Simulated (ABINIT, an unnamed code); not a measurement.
# Lithium (Im-3m): phonons and their coupling to the electrons, part 5 of 6

Wanted: the coupling constant λ of Lithium (Im-3m) at ambient pressure.

ABINIT 10.8.3; DFT PBE, scalar-relativistic, plane waves, PseudoDojo norm-conserving pseudopotentials.

So far, electron-phonon coupling constant: step 10 (coupling on the Fermi surface) 0.423. The relaxed cell has a = 3.439 Å (conventional setting).

### 11. Coupling on the Fermi surface

The same sum with Gaussians of 0.14 eV shows how far λ hangs on the way of summing.

eph.abi

```
# electron-phonon driver
optdriver 7
eph_task 1
getwfk_filepath "nscfo_WFK"
getddb_filepath "all_DDB"
getdvdb_filepath "all_DVDB"
ddb_ngqpt 6 6 6
eph_intmeth 1
eph_fsmear 0.005
eph_fsewin 0.15
symdynmat 0
dipdip 0
dipquad 0
quadquad 0
ph_ngqpt 18 18 18
ph_nqshift 1
ph_qshift 0.0 0.0 0.0
ph_intmeth 1
ph_smear 3.0 meV
ph_ndivsm 8
ph_nqpath 6
ph_qpath 
    0.0 0.0 0.0
    0.5 -0.5 0.5
    0.0 0.0 0.5
    0.0 0.0 0.0
    0.25 0.25 0.25
    0.5 -0.5 0.5
prtphdos 0

# basis, mesh and filling
ecut 33.0
ngkpt 24 24 24
nshiftk 1
shiftk 0.0 0.0 0.0
istwfk *1
occopt 7
tsmear 0.01
nband 6
nstep 100
diemac 1000000.0
prtebands 0
prtgsr 0

# cell and atoms
acell 5.62866892 5.62866892 5.62866892
rprim 
    -0.5773502692 0.5773502692 0.5773502692
    0.5773502692 -0.5773502692 0.5773502692
    0.5773502692 0.5773502692 -0.5773502692
ntypat 1
znucl 3
natom 1
typat 1
xred 
    0.0 0.0 0.0
pp_dirpath "./pseudo"
pseudos "Li.upf"
```

Run with:

```sh
OMP_NUM_THREADS=1 mpirun -n 8 abinit eph.abi > eph.log
```

eph.abo, the main output file:

```text
[banners, grids, parts of the stress and lines that vanish by symmetry left out]
- input  file    -> eph.abi
- output file    -> eph.abo
- root for input  files -> ephi
- root for output files -> epho

 Symmetries : space group Im -3 m (#229); Bravais cI (body-center cubic)
================================================================================
 Values of the parameters that define the memory need of the present run
     intxc =       0    ionmov =       0      iscf =       7    lmnmax =       4
     lnmax =       4     mgfft =      30  mpssoang =       2    mqgrid =    3001
     natom =       1  nloc_mem =       1    nspden =       1   nspinor =       1
    nsppol =       1      nsym =      48    n1xccc =       0    ntypat =       1
    occopt =       7   xclevel =       2
-    mband =           6        mffmem =           1         mkmem =          52
       mpw =        1264          nfft =       27000          nkpt =         413
================================================================================
================================================================================

--------------------------------------------------------------------------------
------------- Echo of variables that govern the present computation ------------
--------------------------------------------------------------------------------
-
- outvars: echo of selected default values
-   iomode0 =  0 , fftalg0 =312 , wfoptalg0 =  0
-
- outvars: echo of global parameters not present in the input file
-  max_nthreads =    1
-
 -outvars: echo values of preprocessed input variables --------
            acell      5.6286689200E+00  5.6286689200E+00  5.6286689200E+00 Bohr
              amu      6.94100000E+00
        ddb_ngqpt        6    6    6
           dipdip           0
          dipquad           0
             ecut      3.30000000E+01 Hartree
       eph_fsewin      1.50000000E-01 Hartree
       eph_fsmear      5.00000000E-03 Hartree
      eph_intmeth           1
-          fftalg         312
           istwfk        1    0    0    0    0    0    0    0    0    0
                         0    0    1    0    0    0    0    0    0    0
                         0    0    0    0    0    0    0    0    0    0
                         0    0    0    0    0    0    0    0    0    0
                         0    0    0    0    0    0    0    0    0    0
                       outvar_i_n : Printing only first  50 k-points.
              ixc     -101130
              kpt      0.00000000E+00  0.00000000E+00  0.00000000E+00
                       4.16666667E-02  0.00000000E+00  0.00000000E+00
                       8.33333333E-02  0.00000000E+00  0.00000000E+00
                       1.25000000E-01  0.00000000E+00  0.00000000E+00
                       [...]
                       outvar_i_n : Printing only first  50 k-points.
         kptrlatt       24    0    0      0   24    0      0    0   24
          kptrlen      1.35088054E+02
P           mkmem          52
            natom           1
            nband           6
            ngfft          30      30      30
             nkpt         413
            nstep         100
             nsym          48
           ntypat           1
              occ      2.000000  1.000000  0.000000  0.000000  0.000000  0.000000
                       2.000000  1.000000  0.000000  0.000000  0.000000  0.000000
                       2.000000  1.000000  0.000000  0.000000  0.000000  0.000000
                       2.000000  1.000000  0.000000  0.000000  0.000000  0.000000
                       [...]
                       prtocc : prtvol=0, do not print more k-points.
           occopt           7
        optdriver           7
       ph_intmeth        1
        ph_ndivsm           8
         ph_ngqpt       18   18   18
        ph_nqpath           6
         ph_smear      1.10247967E-04 Hartree
        prtebands           0
           prtgsr           0
         prtphdos           0
         quadquad           0
            rprim     -5.7735026920E-01  5.7735026920E-01  5.7735026920E-01
                       5.7735026920E-01 -5.7735026920E-01  5.7735026920E-01
                       5.7735026920E-01  5.7735026920E-01 -5.7735026920E-01
          spgroup         229
        symdynmat        0
           symrel      1  0  0   0  1  0   0  0  1      -1  0  0   0 -1  0   0  0 -1
                      -1 -1 -1   0  0  1   0  1  0       1  1  1   0  0 -1   0 -1  0
                       0  1  0   1  0  0  -1 -1 -1       0 -1  0  -1  0  0   1  1  1
                       0  0  1  -1 -1 -1   1  0  0       0  0 -1   1  1  1  -1  0  0
                       [...]
            typat      1
              wtk        0.00007    0.00087    0.00087    0.00087    0.00087    0.00087
                         0.00087    0.00087    0.00087    0.00087    0.00087    0.00087
                         0.00043    0.00174    0.00347    0.00347    0.00347    0.00347
                         0.00347    0.00347    0.00347    0.00347    0.00347    0.00347
                       [...]
                       outvars : Printing only first  50 k-points.
            znucl        3.00000

================================================================================

 chkinp: Checking input parameters for consistency.

================================================================================
== DATASET  1 ==================================================================
-   mpi_nproc: 8, omp_nthreads: 1 (-1 if OMP is not activated)

--- !DatasetInfo
iteration_state: {dtset: 1, }
dimensions: {natom: 1, nkpt: 413, mband: 6, nsppol: 1, nspinor: 1, nspden: 1, mpw: 1264, }
cutoff_energies: {ecut:  33.0, pawecutdg:  -1.0, }
electrons: {nelect:   3.00000000E+00, charge:   0.00000000E+00, occopt:   7.00000000E+00, tsmear:   1.00000000E-02, }
meta: {optdriver: 7, eph_task: 1, }
...

 mkfilename: getwfk from: nscfo_WFK

 mkfilename: getddb from: all_DDB

 mkfilename: getdvdb from: all_DVDB

- Reading GS states from WFK file: nscfo_WFK
- Reading DDB from file: all_DDB
- Reading DVDB from file: all_DVDB

  ==== Info on the Cryst% object ====
 Real(R)+Recip(G) space primitive vectors, cartesian coordinates (Bohr,Bohr^-1):
 R(1)= -3.2497135  3.2497135  3.2497135  G(1)=  0.0000000  0.1538597  0.1538597
 R(2)=  3.2497135 -3.2497135  3.2497135  G(2)=  0.1538597  0.0000000  0.1538597
 R(3)=  3.2497135  3.2497135 -3.2497135  G(3)=  0.1538597  0.1538597  0.0000000
 Unit cell volume ucvol=  1.3727619E+02 bohr^3
 Angles (23,13,12)=  1.09471221E+02  1.09471221E+02  1.09471221E+02 degrees
 Time-reversal symmetry is present
 Reduced atomic positions [iatom, xred, symbol]:
    1)    0.0000000  0.0000000  0.0000000  Li

 DDB file with 16 blocks has been read.
- Cannot find dielectric tensor and Born effective charges in DDB file: all_DDB
 Values initialized with zeros.
- Cannot find quadrupole tensor in DDB file: all_DDB
 Values initialized with zeros.
       Homogeneous q point set in the B.Z.
 Grid q points  :      216
 greater than 80, so only write 20 of them
  1)   0.00000000E+00  0.00000000E+00  0.00000000E+00
  2)   1.66666667E-01  0.00000000E+00  0.00000000E+00
  3)   3.33333333E-01  0.00000000E+00  0.00000000E+00
  4)   5.00000000E-01  0.00000000E+00  0.00000000E+00
  5)  -3.33333333E-01  0.00000000E+00  0.00000000E+00
  6)  -1.66666667E-01  0.00000000E+00  0.00000000E+00
  7)   0.00000000E+00  1.66666667E-01  0.00000000E+00
  8)   1.66666667E-01  1.66666667E-01  0.00000000E+00
  9)   3.33333333E-01  1.66666667E-01  0.00000000E+00
 10)   5.00000000E-01  1.66666667E-01  0.00000000E+00
 11)  -3.33333333E-01  1.66666667E-01  0.00000000E+00
 12)  -1.66666667E-01  1.66666667E-01  0.00000000E+00
 13)   0.00000000E+00  3.33333333E-01  0.00000000E+00
 14)   1.66666667E-01  3.33333333E-01  0.00000000E+00
 15)   3.33333333E-01  3.33333333E-01  0.00000000E+00
 16)   5.00000000E-01  3.33333333E-01  0.00000000E+00
 17)  -3.33333333E-01  3.33333333E-01  0.00000000E+00
 18)  -1.66666667E-01  3.33333333E-01  0.00000000E+00
 19)   0.00000000E+00  5.00000000E-01  0.00000000E+00
 20)   1.66666667E-01  5.00000000E-01  0.00000000E+00

 The interatomic forces have been obtained

--- Pseudopotential description ------------------------------------------------
- pspini: atom type   1  psp file is ./pseudo/Li.upf

   8.23080177E+00                                ecore*ucvol(ha*bohr**3)
--------------------------------------------------------------------------------

 Linear tetrahedron method.
 Mesh step:  10.0 (meV) with npts: 7712
 From emin: -50.7 to emax:  26.4 (eV)
 Number of k-points in the IBZ: 413
 Fermi level:   4.09710484E-01 (eV)
 Total electron DOS at Fermi level in states/eV:   4.77281765E-01
 Total number of electrons at eF:    3.0

- Writing electron DOS to file: epho_EDOS

 ==== Fermi surface info ====
 FS integration done with gaussian method and broadening:  0.1 (meV)
 Total number of k-points in the full mesh: 13824
 For spin: 1
    Number of BZ k-points close to the Fermi surface: 13761 [ 99.5 %]
    Maximum number of bands crossing the Fermi level: 3
    min band: 2
    Max band: 4

 q-point =    0.000000E+00    0.000000E+00    0.000000E+00
 Mode number    Frequency (Ha)  Linewidth (Ha)  Lambda(q,n)
    1        0.000000E+00    0.000000E+00    0.000000E+00
    2        0.000000E+00    0.000000E+00    0.000000E+00
    3        0.000000E+00    0.000000E+00    0.000000E+00

 q-point =    1.666667E-01    0.000000E+00    0.000000E+00
 Mode number    Frequency (Ha)  Linewidth (Ha)  Lambda(q,n)
    1        1.134293E-04    6.540349E-07    1.245876E+00
    2        4.341776E-04    1.250820E-06    1.626239E-01
    3        6.928012E-04    5.484774E-06    2.800697E-01

 q-point =    3.333333E-01    0.000000E+00    0.000000E+00
 Mode number    Frequency (Ha)  Linewidth (Ha)  Lambda(q,n)
    1        2.129838E-04    3.345803E-06    1.807722E+00
    2        7.512406E-04    6.638642E-06    2.883008E-01
    3        1.272832E-03    7.117792E-06    1.076782E-01

 q-point =    5.000000E-01    0.000000E+00    0.000000E+00
 Mode number    Frequency (Ha)  Linewidth (Ha)  Lambda(q,n)
    1        2.622011E-04    4.977431E-06    1.774438E+00
    2        8.715481E-04    1.017185E-05    3.282025E-01
    3        1.457588E-03    9.796762E-06    1.130154E-01

 q-point =    1.666667E-01    1.666667E-01    0.000000E+00
 Mode number    Frequency (Ha)  Linewidth (Ha)  Lambda(q,n)
    1        4.104378E-04    3.339044E-06    4.857940E-01
    2        7.984293E-04    4.492518E-07    1.727195E-02
[...]
q-point =    3.333333E-01    1.666667E-01    0.000000E+00
 Mode number    Frequency (Ha)  Linewidth (Ha)  Lambda(q,n)
[...]
q-point =    3.333333E-01    3.333333E-01    0.000000E+00
 Mode number    Frequency (Ha)  Linewidth (Ha)  Lambda(q,n)
[...]
q-point =    1.666667E-01    1.666667E-01    1.666667E-01
 Mode number    Frequency (Ha)  Linewidth (Ha)  Lambda(q,n)
[...]
q-point =    3.333333E-01    1.666667E-01    1.666667E-01
 Mode number    Frequency (Ha)  Linewidth (Ha)  Lambda(q,n)
[...]
q-point =   -1.666667E-01    1.666667E-01    1.666667E-01
 Mode number    Frequency (Ha)  Linewidth (Ha)  Lambda(q,n)
[...]
q-point =   -3.333333E-01    3.333333E-01    1.666667E-01
 Mode number    Frequency (Ha)  Linewidth (Ha)  Lambda(q,n)
[...]
q-point =    5.000000E-01    5.000000E-01    1.666667E-01
 Mode number    Frequency (Ha)  Linewidth (Ha)  Lambda(q,n)
[...]
q-point =   -3.333333E-01    5.000000E-01    1.666667E-01
 Mode number    Frequency (Ha)  Linewidth (Ha)  Lambda(q,n)
[...]
q-point =   -3.333333E-01    3.333333E-01    3.333333E-01
 Mode number    Frequency (Ha)  Linewidth (Ha)  Lambda(q,n)
[...]
3        1.292842E-03    6.224035E-07    9.126538E-03

 q-point =    5.000000E-01    5.000000E-01    3.333333E-01
 Mode number    Frequency (Ha)  Linewidth (Ha)  Lambda(q,n)
    1        1.220455E-03    5.023267E-06    8.265466E-02
    2        1.401597E-03    2.213984E-07    2.762186E-03
    3        1.417070E-03    7.871395E-06    9.607132E-02

 q-point =    5.000000E-01    5.000000E-01    5.000000E-01
 Mode number    Frequency (Ha)  Linewidth (Ha)  Lambda(q,n)
    1        1.503104E-03    3.500322E-08    3.797121E-04
    2        1.503104E-03    3.500322E-08    3.797121E-04
    3        1.503104E-03    3.500227E-08    3.797018E-04

 lambda=   0.5581

== END DATASET(S) ==============================================================
================================================================================

 -outvars: echo values of variables after computation
            acell      5.6286689200E+00  5.6286689200E+00  5.6286689200E+00 Bohr
           etotal      0.0000000000E+00
            fcart      0.0000000000E+00  0.0000000000E+00  0.0000000000E+00
           strten      0.0000000000E+00  0.0000000000E+00  0.0000000000E+00
================================================================================
```

Read from the output:

```yaml
electron_phonon_coupling_constant: 0.5581
```

Couplings of single modes at the solved wavevectors; frequencies and widths converted from Hartree. Mode couplings, the first 40 of 45 rows:

```csv
q (fractions),mode,frequency (cm⁻¹),lambda,linewidth (GHz)
0.1667 0 0,1,24.9,1.246,4.3
0.1667 0 0,2,95.3,0.1626,8.23
0.1667 0 0,3,152.1,0.2801,36.09
0.3333 0 0,1,46.7,1.808,22.01
0.3333 0 0,2,164.9,0.2883,43.68
0.3333 0 0,3,279.4,0.1077,46.83
0.5 0 0,1,57.5,1.774,32.75
0.5 0 0,2,191.3,0.3282,66.93
0.5 0 0,3,319.9,0.113,64.46
0.1667 0.1667 0,1,90.1,0.4858,21.97
0.1667 0.1667 0,2,175.2,0.0173,2.96
0.1667 0.1667 0,3,242.9,0.1422,46.76
0.3333 0.1667 0,1,119,0.2049,16.18
0.3333 0.1667 0,2,234.2,0.038,11.62
0.3333 0.1667 0,3,304.3,0.0865,44.6
0.3333 0.3333 0,1,143.6,0.2845,32.71
0.3333 0.3333 0,2,288.1,0.073,33.78
0.3333 0.3333 0,3,288.1,0.073,33.78
0.1667 0.1667 0.1667,1,201.6,0.0086,1.95
0.1667 0.1667 0.1667,2,201.6,0.0086,1.95
0.1667 0.1667 0.1667,3,288.2,0.0981,45.43
0.3333 0.1667 0.1667,1,209.9,0.0208,5.11
0.3333 0.1667 0.1667,2,251.8,0.0542,19.14
0.3333 0.1667 0.1667,3,293,0.0683,32.68
-0.1667 0.1667 0.1667,1,145.5,0.2399,28.31
-0.1667 0.1667 0.1667,2,145.5,0.2399,28.31
-0.1667 0.1667 0.1667,3,154.9,0.4293,57.43
-0.3333 0.3333 0.1667,1,156.1,0.1165,15.82
-0.3333 0.3333 0.1667,2,219.5,0.056,15.04
-0.3333 0.3333 0.1667,3,274.5,0.0809,33.99
0.5 0.5 0.1667,1,157.1,0.086,11.83
0.5 0.5 0.1667,2,247.6,0.0324,11.08
0.5 0.5 0.1667,3,315.1,0.099,54.82
-0.3333 0.5 0.1667,1,180.2,0.0967,17.5
-0.3333 0.5 0.1667,2,278.1,0.0611,26.35
-0.3333 0.5 0.1667,3,301.4,0.0891,45.09
-0.3333 0.3333 0.3333,1,261.8,0.1343,51.32
-0.3333 0.3333 0.3333,2,283.7,0.0091,4.1
-0.3333 0.3333 0.3333,3,283.7,0.0091,4.1
0.5 0.5 0.3333,1,267.9,0.0827,33.05
```

The run also writes an interpolated α²F; it is smeared by 3 meV, which distorts soft spectra, and is not used here.

λ sums to 0.56 on the q mesh, where the acoustic modes at Γ count as zero, against 0.42 by tetrahedra; the strongest single coupling, 1.8, is that of mode 1 at q = (0.3333 0 0).

### 12. Electron-phonon sums

The same sum with Gaussians of 0.27 eV shows how far λ hangs on the way of summing.

eph.abi, as its differences from that of step 11:

```diff
@@ -8,3 +8,3 @@
 eph_intmeth 1
-eph_fsmear 0.005
+eph_fsmear 0.01
 eph_fsewin 0.15
```

eph.abo, the main output file:

```text
[banners, grids, parts of the stress and lines that vanish by symmetry left out]
- input  file    -> eph.abi
- output file    -> eph.abo
- root for input  files -> ephi
[...]
Symmetries : space group Im -3 m (#229); Bravais cI (body-center cubic)
[...]
mpw =        1264          nfft =       27000          nkpt =         413
[...]
== DATASET  1 ==================================================================
[...]
cutoff_energies: {ecut:  33.0, pawecutdg:  -1.0, }
[...]
Total number of k-points in the full mesh: 13824
[...]
lambda=   0.6685
[...]
fcart      0.0000000000E+00  0.0000000000E+00  0.0000000000E+00
           strten      0.0000000000E+00  0.0000000000E+00  0.0000000000E+00
================================================================================

[key lines of the parts left out:]
Fermi level:   4.09710484E-01 (eV)
```

Read from the output:

- electron-phonon coupling constant: 0.6685

Couplings of single modes at the solved wavevectors; frequencies and widths converted from Hartree. Mode couplings, the first 40 of 45 rows:

```csv
q (fractions),mode,frequency (cm⁻¹),lambda,linewidth (GHz)
0.1667 0 0,1,24.9,2.713,9.37
0.1667 0 0,2,95.3,0.3525,17.84
0.1667 0 0,3,152.1,0.2742,35.33
0.3333 0 0,1,46.7,1.897,23.1
0.3333 0 0,2,164.9,0.3048,46.18
0.3333 0 0,3,279.4,0.1051,45.72
0.5 0 0,1,57.5,1.598,29.49
0.5 0 0,2,191.3,0.2982,60.81
0.5 0 0,3,319.9,0.0964,54.96
0.1667 0.1667 0,1,90.1,0.4641,20.99
0.1667 0.1667 0,2,175.2,0.0201,3.44
0.1667 0.1667 0,3,242.9,0.1525,50.16
0.3333 0.1667 0,1,119,0.2569,20.28
0.3333 0.1667 0,2,234.2,0.0455,13.89
0.3333 0.1667 0,3,304.3,0.0963,49.69
0.3333 0.3333 0,1,143.6,0.1793,20.62
0.3333 0.3333 0,2,288.1,0.0759,35.11
0.3333 0.3333 0,3,288.1,0.0759,35.11
0.1667 0.1667 0.1667,1,201.6,0.0091,2.07
0.1667 0.1667 0.1667,2,201.6,0.0091,2.07
0.1667 0.1667 0.1667,3,288.2,0.1089,50.4
0.3333 0.1667 0.1667,1,209.9,0.0252,6.18
0.3333 0.1667 0.1667,2,251.8,0.0649,22.94
0.3333 0.1667 0.1667,3,293,0.0903,43.2
-0.1667 0.1667 0.1667,1,145.5,0.207,24.43
-0.1667 0.1667 0.1667,2,145.5,0.207,24.43
-0.1667 0.1667 0.1667,3,154.9,0.3804,50.89
-0.3333 0.3333 0.1667,1,156.1,0.1525,20.71
-0.3333 0.3333 0.1667,2,219.5,0.066,17.72
-0.3333 0.3333 0.1667,3,274.5,0.1059,44.5
0.5 0.5 0.1667,1,157.1,0.0847,11.64
0.5 0.5 0.1667,2,247.6,0.0389,13.3
0.5 0.5 0.1667,3,315.1,0.0903,49.97
-0.3333 0.5 0.1667,1,180.2,0.0927,16.78
-0.3333 0.5 0.1667,2,278.1,0.0686,29.56
-0.3333 0.5 0.1667,3,301.4,0.0947,47.94
-0.3333 0.3333 0.3333,1,261.8,0.1491,56.97
-0.3333 0.3333 0.3333,2,283.7,0.0091,4.07
-0.3333 0.3333 0.3333,3,283.7,0.0091,4.07
0.5 0.5 0.3333,1,267.9,0.0775,31.01
```

The run also writes an interpolated α²F; it is smeared by 3 meV, which distorts soft spectra, and is not used here.

λ sums to 0.67 on the q mesh, where the acoustic modes at Γ count as zero, against 0.42 by tetrahedra; the strongest single coupling, 2.7, is that of mode 1 at q = (0.1667 0 0).

### 13. The ways of summing compared

On a dense enough mesh, tetrahedra and narrow Gaussians give the same coupling.

λ by way of summing:

```csv
Fermi-surface sums,lambda (q mesh),ω_log (K)
tetrahedra,0.4232,–
Gaussian 0.005 Ha,0.5581,–
Gaussian 0.01 Ha,0.6685,–
```

On the q mesh λ spans 0.42 to 0.67, so the value hangs on the way of summing and is not settled.

(Part 5 of 6 ends here.)

[Host names and launcher messages were left out of these logs when they were recorded.]

[Logs are printed without paths, hosts, clocks, repeated set-up lines and the standing remarks that a program may print on its own settings, such as how far it seeks lower states.]

[Hosts, paths, dates, database ids (printed as entryN), source tags and the programs' standing remarks are cut or masked in the printed files.]
